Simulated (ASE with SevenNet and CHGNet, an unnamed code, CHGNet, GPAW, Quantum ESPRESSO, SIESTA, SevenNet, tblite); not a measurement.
# Running P3N5 (Imm2) (96 atoms) with machine-learned potentials

Wanted: machine-learned potentials inputs and outputs for P3N5 (Imm2) (96 atoms), checked against a plane-wave reference.

Calculated with ASE with SevenNet and CHGNet; the method is named at each step.

## Step 1: Starting point

The cell holds 96 atoms: 36 P and 60 N. Cell: a = 7.839 Å, b = 12.872 Å, c = 8.801 Å, α = 90.0°, β = 90.0°, γ = 90.0°. It derives from P3N5 (Imm2), repeated 3×1×2. P3N5, space group Imm2, structure from the Crystallography Open Database, 3 x 1 x 2 conventional cells; positions as listed. Then every atom was moved at random, 0.02 Å r.m.s. a Cartesian component.

The yardstick, on the same geometry:

| Item | Value |
| --- | --- |
| method | Kohn-Sham DFT, PBE, SSSP efficiency 1.3.0 pseudopotentials, plane waves (Quantum ESPRESSO 7.5); sssp-pbe-1.3.0-efficiency, cutoffs 60/480 Ry, Γ point |
| r.m.s. force component | 1.312 eV/Å |
| longest force | 3.931 eV/Å |
| pressure | 7.996 GPa |
| gap (highest filled to lowest empty level) | 2.542 eV |
| time | 3.7 min on 4 MPI ranks of Arm Neoverse V2, shared host |
| CPU time | 15 min |

## Step 2: SevenNet 0 potential

Method: machine-learned interatomic potential SevenNet 0, trained on PBE(+U) plane-wave data.

The input, run.py:

```python
import numpy as np
from ase.io import read
import mlip  # loads the published weights by name

atoms = read("structure.xyz")
atoms.calc = mlip.calc("7net-0")
energy = atoms.get_potential_energy()
forces = atoms.get_forces()
print(f"energy {energy:.6f} eV")
print("forces (eV/A)")
for i, (a, f) in enumerate(zip(atoms, forces)):
    print(f"{i:4d} {a.symbol:2s} {f[0]:10.5f} {f[1]:10.5f} {f[2]:10.5f}")
stress = -atoms.get_stress(voigt=False) * 160.21766
print("stress (GPa, compression positive)")
for row in stress:
    print(" ".join(f"{x:10.4f}" for x in row))
```

The input, structure.xyz:

```xyz
96
Lattice="7.83930 0.00000 0.00000 0.00000 12.87210 0.00000 0.00000 0.00000 8.80060" Properties=species:S:1:pos:R:3 pbc="T T T"
P 7.82997 4.12178 2.36455
P 0.01709 8.75831 2.37247
P 1.31481 10.55203 0.18736
P 1.28698 2.34041 0.17267
P 0.02070 0.03463 3.01517
P 1.29090 6.42305 0.78158
N 1.29646 5.07933 1.83510
N 1.30469 7.80693 1.87286
N 0.00196 11.51628 4.02073
N 7.80888 1.34810 4.02557
N 1.32516 12.87133 2.10405
N 7.81116 6.48548 4.34908
N 0.00862 2.87318 1.25215
N 0.03214 9.93456 1.24713
N 1.32241 9.34424 3.44323
N 1.28674 3.52245 3.44315
P 7.83420 4.10028 6.76150
P 7.79564 8.78173 6.76449
P 1.31246 10.54997 4.59823
P 1.30611 2.30784 4.60447
P 7.83271 12.87030 7.42832
P 1.31355 6.44969 5.24190
N 1.29662 5.04908 6.26075
N 1.31183 7.80307 6.26286
N 0.02924 11.50689 8.43907
N 0.01811 1.33484 8.47269
N 1.30242 0.00270 6.53357
N 0.03528 6.41558 8.71145
N 7.83483 2.90189 5.66926
N 7.83640 9.95039 5.64523
N 1.29733 9.31296 7.82417
N 1.31034 3.52567 7.85374
P 2.66967 4.08599 2.38927
P 2.59402 8.76539 2.39658
P 3.90523 10.54740 0.20567
P 3.86964 2.32985 0.16193
P 2.61401 0.00541 3.06974
P 3.91918 6.43142 0.83535
N 3.89888 5.10495 1.82551
N 3.91855 7.82096 1.84857
N 2.58924 11.51538 4.09281
N 2.59747 1.32428 4.03798
N 3.90483 12.86489 2.13388
N 2.67281 6.43270 4.32726
N 2.60469 2.92029 1.22795
N 2.61174 9.92954 1.24264
N 3.92396 9.32931 3.47263
N 3.92200 3.52696 3.41419
P 2.63275 4.07621 6.78746
P 2.60618 8.76899 6.80682
P 3.91432 10.50350 4.59022
P 3.92921 2.30668 4.61873
P 2.57129 12.86206 7.44768
P 3.94184 6.41764 5.24797
N 3.90930 5.08422 6.26339
N 3.95375 7.75969 6.26735
[... 36 atom lines left out ...]
N 5.22913 2.87215 5.64418
N 5.24614 9.96468 5.61408
N 6.53351 9.38428 7.85392
N 6.51940 3.54086 7.84512
```

Command:

```
$ OMP_NUM_THREADS=1 python run.py > output.txt
```

Log:

```text
energy -709.459290 eV
forces (eV/A)
   0 P     1.08745   -2.41065    1.57990
   1 P    -0.34218    1.86570    1.89857
   2 P    -0.64037   -3.01861    1.21269
   3 P     0.23076    1.41753    1.66151
   4 P    -0.85130   -1.28853   -0.55629
   5 P     1.45031    0.21006    3.37904
   6 N     0.32901    1.57311   -0.30316
   7 N    -0.01257   -3.45464   -1.40689
   8 N     0.11188    1.20766    0.26890
   9 N     0.92494   -1.15938    0.46244
  10 N     0.16019    0.05576    0.78974
  11 N     1.36650   -0.23290    0.21483
  12 N    -0.35995   -0.95411   -1.03614
  13 N    -1.03040    2.63120   -1.88689
  14 N    -0.46698   -1.38307   -0.47239
  15 N     1.01638    1.32250   -0.83263
  16 P     0.06135   -1.54201    2.01262
  17 P     1.65584    1.15548    1.74988
  18 P    -0.37880   -2.14319    0.67011
  19 P    -0.52173    2.67405    0.37230
  20 P    -0.31190    0.00906    0.94155
  21 P     0.32654   -0.19013   -0.24652
  22 N     0.61835    2.73008   -1.06862
  23 N    -0.16548   -2.46586   -0.82150
[...]
88 N     0.14857    0.89087    0.22541
  89 N     0.17487   -1.70966   -0.79895
  90 N     1.00288   -0.12142   -0.42574
  91 N     0.27992    0.17530    0.75017
  92 N     0.06574   -1.22347   -1.19196
  93 N    -0.19882    0.74591    0.39704
  94 N    -0.01640   -2.68511   -1.87167
  95 N     0.60488    1.48208   -1.19055
stress (GPa, compression positive)
    8.0103     0.3858     1.2355
    0.3858     7.8735     0.3014
    1.2355     0.3014     4.2368
```

Banners, paths, timers and routine set-up lines are dropped from the logs unmarked, and long logs keep their key lines alone; longer cuts are marked.

Against the reference:

| Property | Result |
| --- | --- |
| r.m.s. force component | 1.254 eV/Å |
| r.m.s. difference of force components | 398.9 meV/Å |
| longest difference of force vectors | 1311 meV/Å |
| force difference over r.m.s. force | 30.4 % |
| slope of forces against the reference's | 0.9104 |
| correlation of force components | 0.9527 |
| pressure | 6.707 GPa |
| pressure difference | -1.289 GPa |

Length of the force difference by element (eV/Å):

```tsv
element	atoms	mean	most
N	60	0.52	0.68
P	36	0.85	1.3
```

Local excerpt of 9 atoms (numbers count through the whole input) about N91, which has 2 bonded neighbours where the commonest count for N is 3; x, y, z are measured from there.

```tsv
atom	x	y	z	distance (Å)	bonds	Fx	Fy	Fz (eV/Å)
N91	0.00	0.00	0.00	0.00	2	1.00	-0.12	-0.43
P85	-1.30	-0.05	0.87	1.57	4	0.28	1.31	1.40
P21	1.32	-0.02	0.87	1.58	4	-0.31	0.01	0.94
N59	-2.56	-0.02	-0.04	2.56	2	-3.26	-0.01	0.52
N27	2.63	-0.02	-0.02	2.63	2	-0.35	0.06	-0.67
N89	-1.31	-1.36	1.88	2.66	3	0.15	0.89	0.23
N90	-1.31	1.33	1.92	2.67	3	0.17	-1.71	-0.80
N26	1.34	1.32	1.92	2.68	3	-0.58	-1.53	-0.73
N25	1.35	-1.38	1.88	2.70	3	-0.85	1.74	-0.27
```

Atoms are counted from 1 here, from 0 in the log.

Forces lie 30 % from the reference's.

## Step 3: CHGNet r2SCAN potential

Method: machine-learned interatomic potential CHGNet r2SCAN, trained on r2SCAN plane-wave data.

Changes to run.py since step 2:

```diff
@@ -5,3 +5,3 @@
 atoms = read("structure.xyz")
-atoms.calc = mlip.calc("7net-0")
+atoms.calc = mlip.calc("chgnet-r2scan")
 energy = atoms.get_potential_energy()
```

structure.xyz is that of step 2.

Log:

```text
CHGNet vr2scan initialized with 412,525 parameters
CHGNet will run on cpu
energy -905.739136 eV
forces (eV/A)
   0 P     1.26573   -1.92698    1.64844
   1 P    -0.56393    1.28213    2.40511
   2 P    -0.70492   -2.99619    1.04562
   3 P     0.38013    0.59979    2.08567
   4 P    -0.58067   -1.18961   -0.36252
   5 P     1.06190    0.03272    2.80317
   6 N     0.63304    0.93210   -0.24980
   7 N    -0.05669   -2.89589   -1.46703
   8 N     0.11141    0.75088    0.12876
   9 N     0.90495   -0.76960    0.15177
  10 N     0.07819    0.03372    1.16769
  11 N     1.19641   -0.17945    1.00145
  12 N    -0.47139   -0.57661   -1.16207
  13 N    -1.01191    2.54215   -2.39872
  14 N    -0.65085   -0.85102   -0.67167
  15 N     0.85086    0.87312   -1.09380
  16 P     0.07527   -0.77147    2.61138
  17 P     1.67073    0.37303    2.52911
  18 P    -0.34705   -1.92462    0.73762
  19 P    -0.13784    2.37830    0.82867
  20 P    -0.29205    0.15540    0.88988
  21 P     0.19886    0.06953    0.03081
  22 N     0.61607    2.09619   -1.14535
  23 N    -0.18015   -2.32291   -1.32160
[...]
88 N     0.10374    0.42374    0.15442
  89 N     0.09352   -1.18256   -0.75263
  90 N     0.89944   -0.07301    0.19405
  91 N     0.39808    0.10922    1.38918
  92 N     0.26647   -1.13339   -1.66288
  93 N    -0.21437    0.14437    0.20657
  94 N     0.00967   -2.54128   -2.48871
  95 N     0.65594    1.07165   -1.62575
stress (GPa, compression positive)
   -4.1203     0.3920     0.7476
    0.3920     1.4516     0.5307
    0.7476     0.5307    -3.1120
```

Numbers from this run, and their distance from the reference:

```
r.m.s. force component                  : 1.223 eV/Å
r.m.s. difference of force components   : 288.9 meV/Å
longest difference of force vectors     : 1229 meV/Å
force difference over r.m.s. force      : 22.02 %
slope of forces against the reference's : 0.9105
correlation of force components         : 0.9765
pressure                                : -1.927 GPa
pressure difference                     : -9.923 GPa
```

Against the first run (30 %), the force difference from the reference is 22 %; this potential was trained at another functional than the reference's.

## Step 4: SevenNet l3i5 potential

Method: machine-learned interatomic potential SevenNet l3i5, trained on PBE(+U) plane-wave data.

Changes to run.py since step 3:

```diff
@@ -5,3 +5,3 @@
 atoms = read("structure.xyz")
-atoms.calc = mlip.calc("chgnet-r2scan")
+atoms.calc = mlip.calc("7net-l3i5")
 energy = atoms.get_potential_energy()
```

structure.xyz is that of step 3.

Log:

```text
energy -709.339722 eV
forces (eV/A)
   0 P     1.08801   -1.87114    1.91032
   1 P    -0.36474    0.93514    2.51169
   2 P    -0.65078   -2.49935    1.53117
   3 P     0.34701    0.41418    2.27301
   4 P    -1.05425   -1.53638   -0.82618
   5 P     1.58583    0.22839    3.14248
   6 N     0.45622    1.32761   -0.42651
   7 N     0.00805   -3.10125   -1.48024
   8 N     0.14265    0.99276    0.12753
   9 N     1.14292   -0.86148    0.21989
  10 N     0.13744    0.15971    1.12130
  11 N     1.34696   -0.25802    0.52080
  12 N    -0.32905   -0.68002   -1.28567
  13 N    -0.98303    2.45486   -2.29503
  14 N    -0.46391   -1.07308   -0.83743
  15 N     0.86214    1.06501   -1.07181
  16 P    -0.00152   -0.58733    2.66896
  17 P     1.83485    0.30905    2.41322
  18 P    -0.40401   -1.41887    1.17234
  19 P    -0.50589    1.84107    1.03696
  20 P    -0.19771    0.12786    0.63630
  21 P     0.25048   -0.11845   -0.55499
  22 N     0.73649    2.36887   -1.15925
  23 N    -0.41323   -2.25000   -1.06835
[...]
88 N     0.14967    0.56346   -0.00502
  89 N     0.08910   -1.73875   -1.04233
  90 N     0.99879   -0.19096   -0.14556
  91 N     0.20595    0.19041    1.14016
  92 N     0.10314   -1.06266   -1.59769
  93 N    -0.16526    0.30831    0.20122
  94 N     0.01632   -2.57457   -2.39909
  95 N     0.69391    1.21794   -1.61668
stress (GPa, compression positive)
    5.8096     0.4789     1.0968
    0.4789     7.8579     0.4436
    1.0968     0.4436     2.3354
```

Numbers from this run, and their distance from the reference:

* r.m.s. force component: 1.244 eV/Å
* r.m.s. difference of force components: 137.4 meV/Å
* longest difference of force vectors: 508.8 meV/Å
* force difference over r.m.s. force: 10.47 %
* slope of forces against the reference's: 0.9443
* correlation of force components: 0.9956
* pressure: 5.334 GPa
* pressure difference: -2.662 GPa

Against the first run (30 %), the force difference from the reference is 10 %.

## Step 5: Side by side

Differences are against the plane-wave reference, forces as r.m.s. over components; share is that over the reference's r.m.s. force, slope the least-squares factor from reference forces to these. Total energies of different programs have different zeros and aren't compared.

```tsv
run	Δ force, r.m.s. (meV/Å)	share (%)	slope	Δ pressure (GPa)	cores	CPU time	memory (GiB)
reference	-	-	-	-	4	15 min	3.2
SevenNet 0 potential	399	30.4	0.910	-1.29	1	-	-
CHGNet r2SCAN potential	289	22.0	0.910	-9.92	1	-	-
SevenNet l3i5 potential	137	10.5	0.944	-2.66	1	-	-
```

CPU time is summed over cores on a shared host, where runs went side by side, so it is rough. Memory under MPI is the largest rank's times the ranks.

## Step 6: Results

```json
{
 "nearest in forces": "SevenNet l3i5 potential, 10 %"
}
```

Machine-learned potentials differ by 10 % (SevenNet l3i5 potential) to 30 % (SevenNet 0 potential); they were trained on other programs' data, some at another functional. The reference's pressure holds the uncorrected Pulay stress of its 60 Ry basis, so small pressure differences, and their order, may be the reference's own error. Machine-learned potentials mimic data converged in k, so the reference's own k-point error enters their differences. The reference's stress is far from hydrostatic: its diagonal is 14.1, 7.7, 2.2 GPa, compression counted positive. The reference's pressure of 8.0 GPa belongs to a cell and atoms that aren't relaxed at this level. The electronic-structure runs sample only Γ, in a cell whose shortest periodic width is 8 Å.

[Also dropped from logs without a mark: logging warnings of Python, and SIESTA's first energy breakdown and zero terms.]

[Logs are printed without paths, hosts, clocks, repeated set-up lines and the standing remarks that a program may print on its own settings, such as how far it seeks lower states.]

[Hosts, paths, dates, database ids (printed as entryN), source tags and the programs' standing remarks are cut or masked in the printed files.]
